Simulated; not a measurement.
# Charge state +1 of V_O (site 1) in ZrO2 (Pca2_1)

Wanted: the geometry of V_O (site 1) at charge +1 in ZrO2 (Pca2_1), and the states that it brings. We take a cell of 144 host atoms with 1 O taken out.

Program: an electronic-structure code. Level of theory: plane-wave PAW DFT, PBEsol and PBE0; relaxation and single points of a defect supercell at fixed charge in a uniform background. Results are calculated unless marked as measured.

Most raw output is cut from this account.

**1. The structure**

The cell holds 143 atoms: 48 Zr and 95 O. Its edges and angles: a = 10.513 Å, b = 11.386 Å, c = 15.211 Å, α = 90.0°, β = 90.0°, γ = 62.5°. It derives from ZrO2 (space group Pca2_1). Nearest the centre at fractional (0.451, 0.465, 0.536): Zr28 at 2.03 Å, Zr26 at 2.15 Å, Zr102 at 2.15 Å, O104 at 2.53 Å, O108 at 2.72 Å, O36 at 2.72 Å, O110 at 2.81 Å, O41 at 2.82 Å. The cell carries charge +1.

Screening for the image-charge correction: ε∞ = (5.42, 5.73, 5.43), ε0 = (22.57, 28.82, 27.19), computed on the host (DFPT, PBEsol).

The cell's shortest repeat is 10.5 Å.

The run is spin-polarised, with the moment locked to 1 μB.

**2. Relaxing the atoms, PBEsol**

Each atom starts 0.05 Å or so off its site in a random direction. Forces are taken at the zone centre alone. The cell holds 1 electron fewer than the neutral one, with a uniform background that keeps it neutral on the whole. The electron count is odd, so at least one spin is unpaired; this run locks the moment at 1 μB.

File qp1_M1.relax/input.yaml:

```yaml
crystal:
  lattice:
    - [5.25657752, 0.0, 0.0]
    - [5.25657752, 10.10017554, 0.0]
    - [0.0, 0.0, 5.07048323]
  atoms:
    - { symbol: Zr, position: [0.164979, 0.866385, 0.747311] }
    - { symbol: Zr, position: [0.664979, 0.366385, 0.747311] }
    - { symbol: Zr, position: [0.39775, 0.133615, 0.747311] }
    - { symbol: Zr, position: [0.89775, 0.633615, 0.747311] }
    - { symbol: Zr, position: [0.335021, 0.633615, 0.247311] }
    - { symbol: Zr, position: [0.835021, 0.133615, 0.247311] }
    - { symbol: Zr, position: [0.10225, 0.366385, 0.247311] }
    - { symbol: Zr, position: [0.60225, 0.866385, 0.247311] }
    - { symbol: O, position: [0.001185, 0.230892, 0.500001] }
    - { symbol: O, position: [0.501185, 0.730892, 0.500001] }
    - { symbol: O, position: [0.402222, 0.964963, 0.608688] }
    - { symbol: O, position: [0.902222, 0.464963, 0.608688] }
    - { symbol: O, position: [0.332149, 0.535037, 0.608688] }
    - { symbol: O, position: [0.832149, 0.035037, 0.608688] }
    - { symbol: O, position: [0.462969, 0.269108, 0.500001] }
    - { symbol: O, position: [0.962969, 0.769108, 0.500001] }
    - { symbol: O, position: [0.167851, 0.964963, 0.108688] }
    - { symbol: O, position: [0.667851, 0.464963, 0.108688] }
    - { symbol: O, position: [0.498815, 0.269108, 1.0e-06] }
    - { symbol: O, position: [0.998815, 0.769108, 1.0e-06] }
    - { symbol: O, position: [0.097778, 0.535037, 0.108688] }
    - { symbol: O, position: [0.597778, 0.035037, 0.108688] }
    - { symbol: O, position: [0.037031, 0.230892, 1.0e-06] }
    - { symbol: O, position: [0.537031, 0.730892, 1.0e-06] }
  supercell: [2, 1, 3]
  defects: [{ vacancy: 35 }]
total_charge: 1
basis:
  ecutwfc: 420
  xc_grid: 2
hamiltonian:
  xc: pbesol
kpoints:
  mp_grid: { grid: [1, 1, 1] }
magnetization:
  spin_polarized: true
  initial_magnetization: 1
  spin_locking: { lock_magnetization: hard }
scf:
  occupations: { method: fixed }
  max_iter: 60
output:
  forces: true
  charged_corrections:
    epsilon: [5.42, 5.73, 5.43]
    static_epsilon: [22.57, 28.82, 27.19]
    defect_position: [0.449356, 0.46632, 0.53537]
relax:
  f_tol: 0.02
  max_steps: 60
  random_displacement: { amplitude: 0.05, seed: 8598 }
checkpoint:
  write: "../qp1_M1.relax.run"
  compress: false
  write_wavefunctions: true
  write_every: 100000
```

Started as:

```console
$ dft run input.yaml --threads 32 --pin off --max-ram 131891MiB --backend cuda --events-out ev --progress --plain --runs-dir out
```

It took 8 s on 1 × NVIDIA GB200 with 32 threads of Arm Neoverse V2, shared host; peak memory 2.7 GiB.

Step by step:

```
step  energy less that of the first step (eV)  largest force component (eV/Å)
   1                                   0.0000                          2.2712
   2                                  -2.8486                          0.9956
   3                                  -3.6373                          0.0800
   4                                  -3.6478                          0.0501
   5                                  -3.6488                          0.0171
```

The atoms that moved most (Å, from the sites as typed, ahead of the random displacement, the mean shift of all atoms taken out):

```csv
atom,dx,dy,dz,length
O104,0.002,0.172,-0.002,0.172
Zr28,0.049,0.109,0.041,0.126
O108,-0.116,-0.038,-0.030,0.125
Zr26,-0.098,-0.035,0.060,0.120
Zr102,0.040,-0.048,-0.096,0.115
O34,0.048,-0.058,0.019,0.078
O36,0.066,-0.013,-0.005,0.068
O65,0.021,0.026,-0.057,0.066
```

The largest force component ends at 0.0171 eV/Å, within the tolerance of 0.02 eV/Å. The energy fell by 3.65 eV, counted from the randomly displaced start.

Neighbours of the ideal centre at the end:

```
 atom  distance (Å)
 Zr28         2.158
 Zr26         2.258
Zr102         2.274
 O104         2.371
 O108         2.603
  O36         2.651
  O65         2.750
  O34         2.761
 O110         2.793
  O41         2.795
```

**3. Single point on the relaxed structure**

The energy is taken again at one point at (¼, ¼, ¼), on the same structure. This run also reports how far each state near the gap is spread, and the spin density at the nuclei.

The sampling is now one point at (¼, ¼, ¼).

File qp1_M1.semi/input.yaml:

```yaml
crystal:
  checkpoint: "../qp1_M1.relax.run"
  host: checkpoint
total_charge: 1
basis:
  ecutwfc: 420
  xc_grid: 2
hamiltonian:
  xc: pbesol
kpoints:
  mp_grid: { grid: [1, 1, 1], shift: [0.25, 0.25, 0.25] }
magnetization:
  spin_polarized: true
  initial_magnetization: 1
  spin_locking: { lock_magnetization: hard }
scf:
  occupations: { method: fixed }
  max_iter: 60
output:
  forces: true
  charged_corrections:
    epsilon: [5.42, 5.73, 5.43]
    static_epsilon: [22.57, 28.82, 27.19]
    defect_position: [0.449356, 0.46632, 0.53537]
  eigenvalues: true
  eigenstates: { localisation: true }
  efg: {}
checkpoint:
  read: "../qp1_M1.relax.run"
  write: "../qp1_M1.semi.run"
  compress: false
  write_wavefunctions: false
  write_every: 100000
```

Elapsed: 8.4 s, on 1 × NVIDIA GB200 with 32 threads; peak memory 2.6 GiB.

Under PBEsol at one point at (¼, ¼, ¼) the largest force component on this structure is 0.03 eV/Å.

States next to the filling edge at the first k-point, on the run's own zero (eigenstates.tsv). The participation number counts the atoms that a state is spread over, of 143; bands count from 0.

```csv
spin,band,energy (eV),occupation,participation,largest share on,share
down,566,10.879,1.00,57.5,O44,0.04
down,567,10.902,1.00,49.8,O60,0.04
down,568,10.918,1.00,49.3,O59,0.05
down,569,10.938,1.00,55.7,O11,0.04
down,570,11.020,1.00,46.9,O92,0.05
down,571,11.047,1.00,53.1,O93,0.04
down,572,14.505,0.00,13.4,Zr28,0.16
down,573,15.037,0.00,68.9,Zr97,0.04
down,574,15.056,0.00,73.4,Zr102,0.03
down,575,15.094,0.00,68.1,Zr25,0.04
down,576,15.122,0.00,65.9,Zr28,0.04
up,567,10.901,1.00,49.4,O60,0.04
up,568,10.917,1.00,48.7,O59,0.05
up,569,10.936,1.00,54.8,O11,0.04
up,570,11.018,1.00,45.4,O92,0.05
up,571,11.046,1.00,51.0,O93,0.05
up,572,13.602,1.00,10.2,Zr28,0.21
up,573,14.972,0.00,36.5,Zr28,0.09
up,574,15.037,0.00,68.8,Zr25,0.05
up,575,15.069,0.00,45.5,Zr28,0.10
up,576,15.108,0.00,62.5,Zr28,0.05
up,577,15.130,0.00,73.8,Zr28,0.04
```

Under PBEsol at one point at (¼, ¼, ¼), the highest filled state is spin up, spread over 10 of 143 atoms, and the lowest empty one, 0.90 eV above it, is spin down, spread over 13 of 143 atoms.

The largest moments in the atoms' spheres: Zr28 0.06, Zr102 0.05, Zr26 0.04, O65 0.02, O104 0.02, O108 0.01 μB.

Contact couplings A = (2/3) μ0 ge μB gN μN ρs / (2S h), for each element's most abundant magnetic isotope:

```csv
atom,isotope,distance from the centre (Å),contact spin density (e/Å³),A (MHz)
Zr28,91Zr,2.16,1.75,-108.0
Zr102,91Zr,2.27,0.826,-51.1
Zr26,91Zr,2.26,0.514,-31.8
O67,17O,4.22,0.122,-10.9
Zr30,91Zr,4.34,0.155,-9.6
O66,17O,4.25,0.0777,-7.0
O65,17O,2.75,0.0771,-6.9
O108,17O,2.60,0.0756,-6.8
O114,17O,4.25,0.0683,-6.1
O104,17O,2.37,0.0648,-5.8
```

**4. Relaxation, PBE0**

A change of functional changes the forces, most of all where a carrier localises, so the structure is relaxed again under PBE0.

The sampling is now the zone centre alone.

File qp1_M1.hrelax/input.yaml:

```yaml
crystal:
  checkpoint: "../qp1_M1.relax.run"
  host: checkpoint
total_charge: 1
basis:
  ecutwfc: 420
  xc_grid: 2
hamiltonian:
  xc: pbe0
kpoints:
  mp_grid: { grid: [1, 1, 1] }
magnetization:
  spin_polarized: true
  initial_magnetization: 1
  spin_locking: { lock_magnetization: hard }
scf:
  occupations: { method: fixed }
  max_iter: 60
output:
  forces: true
  charged_corrections:
    epsilon: [5.42, 5.73, 5.43]
    static_epsilon: [22.57, 28.82, 27.19]
    defect_position: [0.449356, 0.46632, 0.53537]
relax:
  f_tol: 0.03
  max_steps: 40
  escape_saddle: false
checkpoint:
  read: "../qp1_M1.relax.run"
  write: "../qp1_M1.hrelax.run"
  compress: false
  write_wavefunctions: true
  write_every: 100000
```

Run time: 45 s. Hardware: 1 × NVIDIA GB200 with 32 threads; peak memory 4 GiB; 3.4 min of CPU time.

The steps of the relaxation:

```
step  energy less that of the first step (eV)  largest force component (eV/Å)
   1                                   0.0000                          0.1470
   2                                  -0.0256                          0.0679
   3                                  -0.0366                          0.0388
   4                                  -0.0464                          0.0216
```

The atoms that moved most (Å):

| atom | dx | dy | dz | length |
| --- | --- | --- | --- | --- |
| O65 | 0.016 | 0.015 | -0.020 | 0.030 |
| O140 | 0.009 | -0.015 | -0.012 | 0.022 |
| O12 | -0.010 | 0.014 | -0.009 | 0.019 |
| O36 | -0.010 | -0.011 | -0.012 | 0.019 |
| O37 | -0.009 | -0.013 | -0.010 | 0.019 |
| O60 | -0.007 | -0.012 | -0.012 | 0.019 |
| O132 | -0.009 | -0.012 | -0.010 | 0.018 |
| O118 | 0.010 | 0.015 | 0.002 | 0.018 |

The largest force component ends at 0.0216 eV/Å, within the tolerance of 0.03 eV/Å. The energy fell by 0.05 eV.

The atoms nearest to the centre after the run:

```
 atom  distance (Å)
 Zr28         2.146
 Zr26         2.257
Zr102         2.259
 O104         2.370
 O108         2.600
  O36         2.658
  O65         2.725
  O34         2.768
 O110         2.794
  O41         2.794
```

**5. Single point on the relaxed structure**

This run also reports how far each state near the gap is spread, and the spin density at the nuclei.

File qp1_M1.hyb/input.yaml:

```yaml
crystal:
  checkpoint: "../qp1_M1.hrelax.run"
  host: checkpoint
total_charge: 1
basis:
  ecutwfc: 420
  xc_grid: 2
hamiltonian:
  xc: pbe0
kpoints:
  mp_grid: { grid: [1, 1, 1] }
magnetization:
  spin_polarized: true
  initial_magnetization: 1
  spin_locking: { lock_magnetization: hard }
scf:
  occupations: { method: fixed }
  max_iter: 60
output:
  forces: true
  charged_corrections:
    epsilon: [5.42, 5.73, 5.43]
    static_epsilon: [22.57, 28.82, 27.19]
    defect_position: [0.449356, 0.46632, 0.53537]
  eigenvalues: true
  eigenstates: { localisation: true }
  efg: {}
checkpoint:
  read: "../qp1_M1.hrelax.run"
  write: "../qp1_M1.hyb.run"
  compress: false
  write_wavefunctions: false
  write_every: 100000
```

Elapsed: 24 s, on 1 × NVIDIA GB200 with 32 threads; peak memory 4.1 GiB.

Under PBE0 at the zone centre alone, the highest filled state is spin up, spread over 9 of 143 atoms, and the lowest empty one, 2.60 eV above it, is spin down, spread over 12 of 143 atoms.

The largest moments in the atoms' spheres: Zr28 0.06, Zr102 0.05, Zr26 0.03, O65 0.02, O104 0.02, O108 0.01 μB.

Contact couplings A = (2/3) μ0 ge μB gN μN ρs / (2S h), for each element's most abundant magnetic isotope:

| atom | isotope | distance from the centre (Å) | contact spin density (e/Å³) | A (MHz) |
| --- | --- | --- | --- | --- |
| Zr28 | 91Zr | 2.15 | 1.99 | -123.3 |
| Zr102 | 91Zr | 2.26 | 0.891 | -55.1 |
| Zr26 | 91Zr | 2.26 | 0.516 | -31.9 |
| O67 | 17O | 4.21 | 0.149 | -13.4 |
| O65 | 17O | 2.72 | 0.112 | -10.0 |

From the caveats of place-levels on the PBE0 run of this state at the zone centre alone, each cut to its opening words:

- charge +1 (1 μB): how wide its charge is, is not read beside other atoms or cores, and a band state would take no correction
- charge +1 (1 μB): its only k-point is the zone centre, where a defect's energies can be off by tenths of an eV or more
- charge +1 (1 μB): flagged: stability check not made

**6. Outcome**

```
charge                                                                     : +1
total moment                                                               : 1.00 μB, locked in the input
energy gained in the first finished relaxation of this state as set up     : 3.65 eV, from the randomly displaced start
largest displacement from the ideal sites (PBE0)                           : 0.18 Å, counted against the far atoms
atoms nearest to the centre (PBE0)                                         : Zr 2.15, Zr 2.26, Zr 2.26, O 2.37, O 2.60, O 2.66 Å
correction by place-levels, image charge and alignment (PBE0)              : 0.02 eV
highest filled state at the first k-point (PBEsol, one point at (¼, ¼, ¼)) : spin up, spread over 10 of 143 atoms
lowest empty state at the first k-point (PBEsol, one point at (¼, ¼, ¼))   : 0.90 eV above it, spin down, spread over 13 of 143 atoms
largest moment in an atom's sphere (PBEsol, one point at (¼, ¼, ¼))        : 0.06 μB on Zr28, 2.2 Å from the centre
largest contact hyperfine coupling (PBEsol, one point at (¼, ¼, ¼))        : -108 MHz (91Zr, Zr28)
highest filled state at the first k-point (PBE0, zone centre alone)        : spin up, spread over 9 of 143 atoms
lowest empty state at the first k-point (PBE0, zone centre alone)          : 2.60 eV above it, spin down, spread over 12 of 143 atoms
largest moment in an atom's sphere (PBE0, zone centre alone)               : 0.06 μB on Zr28, 2.1 Å from the centre
largest contact hyperfine coupling (PBE0, zone centre alone)               : -123 MHz (91Zr, Zr28)
```

In words: At charge +1 the cell relaxes by 3.65 eV from its start (a figure that depends in part on that start) in its first finished relaxation; after the last one (PBE0) atoms stand up to 0.18 Å from the ideal sites; at the first k-point (PBEsol, one point at (¼, ¼, ¼)) the highest filled state is spread over 10 of 143 atoms and the lowest empty one lies 0.90 eV above it. place-levels (PBE0) holds charge +1 at 1 μB, and puts (+2/+1) at 4.07 eV and (+1/0) at 4.47 eV above the valence top, with a gap of 6.31 eV. The energy fell by 3.649 eV from the randomly displaced start; against the sites as typed, O104 ends farthest off, by 0.17 Å, once the mean shift is taken out. Under PBE0, from the first step to the last the energy fell by 0.046 eV, and the largest move was 0.030 Å (O65). What this leaves open (PBE0 results): sampling at the zone centre alone can move energies of charged and open-shell states by tenths of an eV or more in cells of this size.

[Logs are printed without paths, hosts, clocks, repeated set-up lines and the standing remarks that a program may print on its own settings, such as how far it seeks lower states.]

[Hosts, paths, dates, database ids (printed as entryN), source tags and the programs' standing remarks are cut or masked in the printed files.]

[A defect's name tells the site on which it was built; relaxed atoms can leave that site.]

[For some hosts the program warned that the k-mesh of the response run may be too coarse for force constants and the static dielectric constant; such warnings are not shown here.]
